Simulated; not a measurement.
# BaCeO3 (Pm-3m): following an unstable mode, part 3 of 3

Wanted: the energy along a soft mode of BaCeO3 (Pm-3m) and the structure at the end.

DFT PBEsol+U, scalar-relativistic, plane waves, PAW.

So far. Step 5 (Energy along the mode, all amplitudes (two of the runs …): The lowest of the steps tried is at 0.45 Å, 54.5 meV/atom below the parent; the bottom of the well need not coincide with a step. Step 7 (The new phase in its own primitive cell): The largest force component left is 0.047 meV/Å and the pressure is -0.005 GPa, within the tolerances set. The cell now holds 16.88 Å³/atom. The relaxed cell has a = 6.237, c = 15.029 Å (conventional setting).

The database entry behind the starting cell is an old determination (1934), so it need not match the best structure at ambient conditions.

## (8) Modes of the new phase, k-mesh 6×6×6

A relaxed structure may still be a saddle point, so its zone-centre modes are computed. The response to a homogeneous field gives the Born charges and the dielectric tensor.

Input file input.yaml:

```yaml
crystal:
  lattice:
    - [3.1184923777, 1.8004624137, 5.0097622593]
    - [-3.1184923777, 1.8004624137, 5.0097622593]
    - [0.0, -3.6009248274, 5.0097622593]
  atoms:
    - { symbol: Ba, position: [0.75, 0.75, 0.75] }
    - { symbol: Ba, position: [0.25, 0.25, 0.25] }
    - { symbol: Ce, position: [0.5, 0.5, 0.5] }
    - { symbol: Ce, position: [0.0, 0.0, 0.0] }
    - { symbol: O, position: [0.3261630581, 0.75, 0.1738369419] }
    - { symbol: O, position: [0.6738369419, 0.25, 0.8261630581] }
    - { symbol: O, position: [0.25, 0.8261630581, 0.6738369419] }
    - { symbol: O, position: [0.75, 0.1738369419, 0.3261630581] }
    - { symbol: O, position: [0.1738369419, 0.3261630581, 0.75] }
    - { symbol: O, position: [0.8261630581, 0.6738369419, 0.25] }
kpoints:
  mp_grid: { grid: [6, 6, 6] }
hamiltonian:
  xc: pbesol
  hubbard: { sites: [{ species: Ce, l: f, u_eff: 5.0 }] }
scf:
  occupations: { method: fixed }
  convergence: { dr2_threshold: 1.0e-10 }
output:
  eigenvalues: true
phonons:
  method: dfpt
  dielectric: true
  rigid_motions: translations
```

Launch:

```bash
dft run input.yaml --threads 8 --pin off --max-ram 14336MiB --backend cpu --events-out ev --progress --plain --runs-dir out
```

Numbers of over 12 decimals in the logs are rounded to 6 here.

The log of the run:

```text
[...]
Crystal: 10 atoms, lattice volume = 168.771 Å³
Basis set: ecut = 420 eV, 3299 PW (Γ), exchange–correlation on 96×96×96 points (8 copies of the dense FFT grid, shifted against one another)
Bands: 50, of which v1, the nominal top of the filled ones, is band 40 counted from 1 (39 counted from 0)
Symmetry: 12 space group operations
k-points: 112 of 216 (irreducible under 1 space group operation, time reversal used)
[...]
SCF iter   1: F=—  HF=-28081.081675 eV  |F-HF|=—  |Δ(HF+E_count)|=         —  Δρ=1.47e-1  dr2=1.99e1  ethr=3.10e-3  ⟨swp⟩=8.8  Hψ=30308  notcnv=0  defer=787
[...]
SCF iter  14: F=-28072.683723 eV  HF=-28072.683723 eV  |F-HF|=1.09e-11  |Δ(HF+E_count)|=  2.18e-11  Δρ=6.47e-8  dr2=7.43e-12  ethr=1.00e-12  ⟨swp⟩=20.8  Hψ=51526  notcnv=0
SCF 1 converged in 14 iterations: F = -28072.683723 eV  dr2 = 7.43e-12
[...]
NSCF: frozen V_eff on 6 k-points
[...]
DFPT response loops at Γ: preconditioner auto → Resta (q_TF=auto, 2.409 Å⁻¹)  ε∞=4.7 (no band partly filled); β = 1.00, the filter's whole step (`scf.mixing.beta` (0.50) is not read by the response loops at its default; to damp them type it under 1.00, their step now; it binds the ground state too); Broyden in place of MSR1
── the response to a field inside a basis, on 6×6×6 k-points: an SCF that follows is theirs, and a resumed run solves both again ──
Bands: 41, of which v1, the nominal top of the filled ones, is band 40 counted from 1 (39 counted from 0)
k-points: 28 of 216
[...]
Eigensolver: Dense (28 Hₖ)
SCF iter   1: F=—  HF=-28072.236067 eV  |F-HF|=—  |Δ(HF+E_count)|=         —  Δρ=6.36e-4  dr2=2.70e-4  ethr=1.00e-1
[...]
SCF iter   8: F=-28072.236092 eV  HF=-28072.236092 eV  |F-HF|=2.55e-11  |Δ(HF+E_count)|=   2.61e-9  Δρ=2.24e-7  dr2=9.03e-11  ethr=9.42e-12
SCF 1 converged in 8 iterations: F = -28072.236092 eV  dr2 = 9.03e-11
[...]
SCF converged after 14 iterations
Free energy (F): -28072.683723 eV
[...]
Internal energy: -28072.683723 eV  (E = F + TS)
E sigma→0 (E₀):  -28072.683723 eV
Fermi energy:    9.108513 eV
[...]
--- Band table (eV; the first three rows and the last of 112) ---
  k-point 0: bands = [... 36 lower, 8.5378, 8.9711, 9.1085, 9.1085, 11.8774, 11.9185, 11.9185, 12.2034, ... 6 higher]
  k-point 1: bands = [... 36 lower, 8.5647, 8.8407, 8.9353, 9.0476, 11.9228, 11.9591, 11.9713, 12.2112, ... 6 higher]
  k-point 2: bands = [... 36 lower, 8.5611, 8.6240, 8.6266, 8.8937, 12.0358, 12.0627, 12.1014, 12.2334, ... 6 higher]
  k-point 111: bands = [... 36 lower, 8.4278, 8.4278, 8.5040, 8.5040, 12.1777, 12.1777, 12.1777, 12.1777, ... 6 higher]
Occupation matrices written to <dir>
[...]
k mesh reduced under 1 symmetry operation, with k and −k counted as one. Each operation leaves every solved perturbation unchanged. A smaller set is not considered because the run has a Hubbard term
  ASR residual: 5.040e-5 → 0.000e0 eV/Å²; symmetrization residual: 1.380e-7 eV/Å²
  ASR residual per site (eV/Å²): 2.81e-6 2.81e-6 5.04e-5 5.04e-5 3.03e-5 3.03e-5 3.03e-5 3.03e-5 3.07e-5 3.07e-5
  Γ frequencies (cm⁻¹): -40.62 -40.62 0.00 0.00 0.00 22.29 53.94 91.07 91.07 129.77 129.77 156.93 156.93 171.37 196.55 196.55 205.19 251.27 251.27 252.38 267.67 284.96 312.74 312.74 358.39 358.39 374.08 395.50 395.50 684.52
  ε∞ (high-frequency dielectric tensor):
        5.143766    -0.000000     0.000000
       -0.000000     5.143766     0.000000
       -0.000000     0.000000     4.913221
  softest optical mode at Γ: -40.62 cm⁻¹; the repairs (sum rule, projections) moved no ω² at Γ by more than (0.78 cm⁻¹)²
  Born effective charges Z* (e; rows j = field, columns β = displacement):
    site 0:
         2.81487   -0.00000    0.00000
        -0.00000    2.81487    0.00000
        -0.00000    0.00000    2.40153
    site 1:
         2.81487   -0.00000    0.00000
        -0.00000    2.81487    0.00000
         0.00000    0.00000    2.40153
    site 2:
         5.74151   -0.37691    0.00000
         0.37691    5.74151    0.00000
         0.00000    0.00000    5.42872
    site 3:
         5.74151    0.37691    0.00000
        -0.37691    5.74151    0.00000
        -0.00000    0.00000    5.42872
    site 4:
        -3.27366    0.73011   -1.22185
         0.73011   -2.43060    0.70544
        -1.26265    0.72899   -2.61008
    site 5:
        -3.27366    0.73011   -1.22185
         0.73011   -2.43060    0.70544
        -1.26265    0.72899   -2.61008
    site 6:
        -3.27366   -0.73011    1.22185
        -0.73011   -2.43060    0.70544
         1.26265    0.72899   -2.61008
    site 7:
        -3.27366   -0.73011    1.22185
        -0.73011   -2.43060    0.70544
         1.26265    0.72899   -2.61008
    site 8:
        -2.00907   -0.00000    0.00000
        -0.00000   -3.69519   -1.41087
        -0.00000   -1.45798   -2.61008
    site 9:
        -2.00907   -0.00000    0.00000
        -0.00000   -3.69519   -1.41087
         0.00000   -1.45798   -2.61008
  Z* charge neutrality: 1.402e-2 e pre-enforcement
  solved inside a basis spanned on kpoints, on 6×6×6 k-points, its susceptibility summed on 10×10×10: ε∞ is read to err by 3.7e-2, Z* by 2.7e-2 e (field_mesh: kpoints solves on kpoints); Z* is corrected for what the basis lacks
  optical modes at Γ without the LO–TO term, one row a degenerate level:
      ω (cm⁻¹)  modes    IR ((D/Å)²/amu)
        -40.62      2             0.0000
         22.29      1            14.3924
         53.94      1             0.0000
         91.07      2            12.9159
        129.77      2             0.0000
        156.93      2             4.6778
        171.37      1            17.0716
[...]
optical modes at Γ + LO–TO along q̂ = [1.0000, 0.0000, 0.0000]:
      ω (cm⁻¹)  modes    IR ((D/Å)²/amu)
[...]
optical modes at Γ + LO–TO along q̂ = [0.0000, 1.0000, 0.0000]:
      ω (cm⁻¹)  modes    IR ((D/Å)²/amu)
[...]
optical modes at Γ + LO–TO along q̂ = [0.0000, 0.0000, 1.0000]:
      ω (cm⁻¹)  modes    IR ((D/Å)²/amu)
[...]
196.55      2            29.6476
        205.19      1             0.0000
        227.61      1             3.2309
        251.27      2            58.2527
        252.38      1             0.0000
        267.67      1             0.0000
        284.96      1             0.0000
        312.74      2             0.0000
        358.39      2             0.0000
        395.50      2            91.9197
        581.16      1            85.1141
        684.52      1             0.0000
```

Wall time 4.3 min (8 threads of AMD EPYC 7R43, shared host); peak memory 6.9 GiB; 30 min of CPU time.

Numbers from this step:

```
sum-rule residual before enforcement                    : 5.04e-5 eV/Å²
miss of the charge sum rule                             : 0.01402 e
estimated error of the dielectric tensor                : 0.03733
estimated error of the Born charges                     : 0.02696 e
point group                                             : -3m
highest optical mode at the zone centre (no LO-TO term) : 684.5 cm⁻¹
lowest optical zone-centre mode                         : -40.62 cm⁻¹
mean high-frequency dielectric constant                 : 5.067
largest Born charge (third of the trace)                : 5.637 e
top of the zone-centre spectrum with the field          : 684.5 cm⁻¹
```

Without the LO-TO term. Patterns of degenerate modes are one choice out of their space. Modes at Γ, with each element's share of the kinetic energy (negative means imaginary):

| mode | frequency (cm⁻¹) | symmetry | Ba % | Ce % | O % |
| --- | --- | --- | --- | --- | --- |
| 1 | -40.6 | Eg | 24 | 0 | 76 |
| 2 | -40.6 | Eg | 24 | 0 | 76 |
| 3 | 0.0 | acoustic | 42 | 43 | 15 |
| 4 | 0.0 | acoustic | 42 | 43 | 15 |
| 5 | 0.0 | acoustic | 42 | 43 | 15 |
| 6 | 22.3 | A2u | 45 | 9 | 46 |
| 7 | 53.9 | A2g | 95 | 0 | 5 |
| 8 | 91.1 | Eu | 31 | 11 | 58 |
| 9 | 91.1 | Eu | 31 | 11 | 58 |
| 10 | 129.8 | Eg | 75 | 0 | 25 |
| 11 | 129.8 | Eg | 75 | 0 | 25 |
| 12 | 156.9 | Eu | 24 | 35 | 42 |
| 13 | 156.9 | Eu | 24 | 35 | 42 |
| 14 | 171.4 | A2u | 12 | 44 | 43 |
| 15 | 196.6 | Eu | 3 | 63 | 35 |
| 16 | 196.6 | Eu | 3 | 63 | 35 |
| 17 | 205.2 | A1u | 0 | 93 | 7 |
| 18 | 251.3 | Eu | 0 | 46 | 54 |
| 19 | 251.3 | Eu | 0 | 46 | 54 |
| 20 | 252.4 | A1g | 0 | 0 | 100 |
| 21 | 267.7 | A2g | 5 | 0 | 95 |
| 22 | 285.0 | A1u | 0 | 7 | 93 |
| 23 | 312.7 | Eg | 0 | 0 | 100 |
| 24 | 312.7 | Eg | 0 | 0 | 100 |
| 25 | 358.4 | Eg | 0 | 0 | 100 |
| 26 | 358.4 | Eg | 0 | 0 | 100 |
| 27 | 374.1 | A2u | 0 | 4 | 96 |
| 28 | 395.5 | Eu | 0 | 3 | 97 |
| 29 | 395.5 | Eu | 0 | 3 | 97 |
| 30 | 684.5 | A2g | 0 | 0 | 100 |

Displacements in mode 1 (-40.6 cm⁻¹), the largest set to 1:
```
Ba1 -0.28 -0.13  0.00
Ba2  0.28  0.13  0.00
Ce3  0.00  0.00  0.00
Ce4  0.00  0.00  0.00
O5  -0.55 -0.11  0.59
O6   0.55  0.11 -0.59
O7   0.64  0.32  1.00
O8  -0.64 -0.32 -1.00
O9  -0.41 -0.29  0.41
O10  0.41  0.29 -0.41
```

Displacements in mode 19 (251.3 cm⁻¹), the largest set to 1:
```
Ba1 -0.01  0.00  0.00
Ba2 -0.01  0.00  0.00
Ce3 -0.20 -0.34  0.00
Ce4 -0.20  0.34  0.00
O5   0.42  0.33  0.05
O6   0.42  0.33  0.05
O7   0.42 -0.33 -0.05
O8   0.42 -0.33 -0.05
O9   1.00  0.00  0.00
O10  1.00  0.00  0.00
```

Optical modes at the zone centre, without and with the macroscopic field of the longitudinal modes; each column is sorted by frequency, so a row need not hold one and the same mode. Modes with and without the field, by row:

```csv
rank among optical modes,no field (cm⁻¹),"q along (1, 0, 0) (cm⁻¹)","q along (0, 0, 1) (cm⁻¹)"
1,-40.6,-40.6,-40.6
2,-40.6,-40.6,-40.6
3,22.3,22.3,53.9
4,53.9,53.9,91.1
5,91.1,91.1,91.1
6,91.1,107.2,95.4
7,129.8,129.8,129.8
8,129.8,129.8,129.8
9,156.9,156.9,156.9
10,156.9,160.1,156.9
11,171.4,171.4,196.6
12,196.6,196.6,196.6
13,196.6,205.2,205.2
14,205.2,213.2,227.6
15,251.3,251.3,251.3
16,251.3,252.4,251.3
17,252.4,267.7,252.4
18,267.7,285,267.7
19,285,312.7,285
20,312.7,312.7,312.7
21,312.7,312.9,312.7
22,358.4,358.4,358.4
23,358.4,358.4,358.4
24,374.1,374.1,395.5
25,395.5,395.5,395.5
26,395.5,594.3,581.2
27,684.5,684.5,684.5
```

Born charge (rows field, columns displacement) (e), principal values of the symmetric part by kind of site:

```csv
atom,atoms with these values,low,middle,high,mean
Ba1,2,2.40,2.81,2.81,2.68
Ce3,2,5.43,5.74,5.74,5.64
O5,6,-4.69,-2.01,-1.62,-2.77
```

In full for Ce3:

```
 5.74 -0.38  0.00
 0.38  5.74  0.00
 0.00  0.00  5.43
```

High-frequency dielectric tensor:

```
5.14 0.00 0.00
0.00 5.14 0.00
0.00 0.00 4.91
```

Transverse modes; imaginary modes are left out. Infrared lines, with heights relative to the strongest:

```csv
position (cm⁻¹),relative intensity
22,16
54,0.0
91,14
130,0.0
157,5.1
171,19
196,32
205,0.0
251,63
252,0.0
268,0.0
285,0.0
313,0.0
358,0.0
374,63
396,100
684,0.0
```

Before it was imposed, the acoustic sum rule was missed by 5.0e-5 eV/Å² and the charge sum rule by 0.014 e. Small misses are needed for a sound result but don't prove that mesh and cutoff are converged. The lowest optical mode is imaginary, 40.6i cm⁻¹, so the energy falls along it.

## (9) Outcome

```yaml
unstable_mode_of_the_parent: q = (-0.5, -0.5, -0.5), 173i cm⁻¹
depth_at_the_lowest_point_sampled: 54.5 meV/atom
largest_atomic_shift_at_that_point: 0.45 Å
space_group_reached_within_0p01_a: R-3c
energy_gained_over_the_parent_first_relaxation_on_the_mesh_of_the_frozen_mode: 60.0 meV/atom
volume_per_atom_phase_reached: 16.9 Å³
gap_on_the_k_mesh_phase_reached: 2.77 eV
lowest_optical_zone_centre_mode_phase_reached: -40.6 cm⁻¹
highest_optical_mode_at_the_zone_centre_no_lo_to_term_phase_reached: 685 cm⁻¹
```

**Reading.** Along this mode the structure falls into R-3c, 60.0 meV/atom below the parent. At the parent's cell the well is 54.55 meV/atom deep on the steps tried, with its lowest point at a shift of 0.45 Å. Relaxing atoms and cell changes the gain by +5.41 meV/atom against the lowest step (energies at zero smearing). The new phase still has an imaginary mode at the zone centre of its cell, so it is a saddle point on the way to a lower structure. Of the 3 patterns followed to their end from this parent, this one ends 2.93 meV/atom above the lowest, Imma. Each path keeps the symmetry of its pattern, so a lower phase may lie along a pattern not tried. Spin-orbit coupling is left out, which can matter for the heavy elements here.

[Logs are printed without paths, hosts, clocks, repeated set-up lines and the standing remarks that a program may print on its own settings, such as how far it seeks lower states.]

[Hosts, paths, dates, database ids (printed as entryN), source tags and the programs' standing remarks are cut or masked in the printed files.]
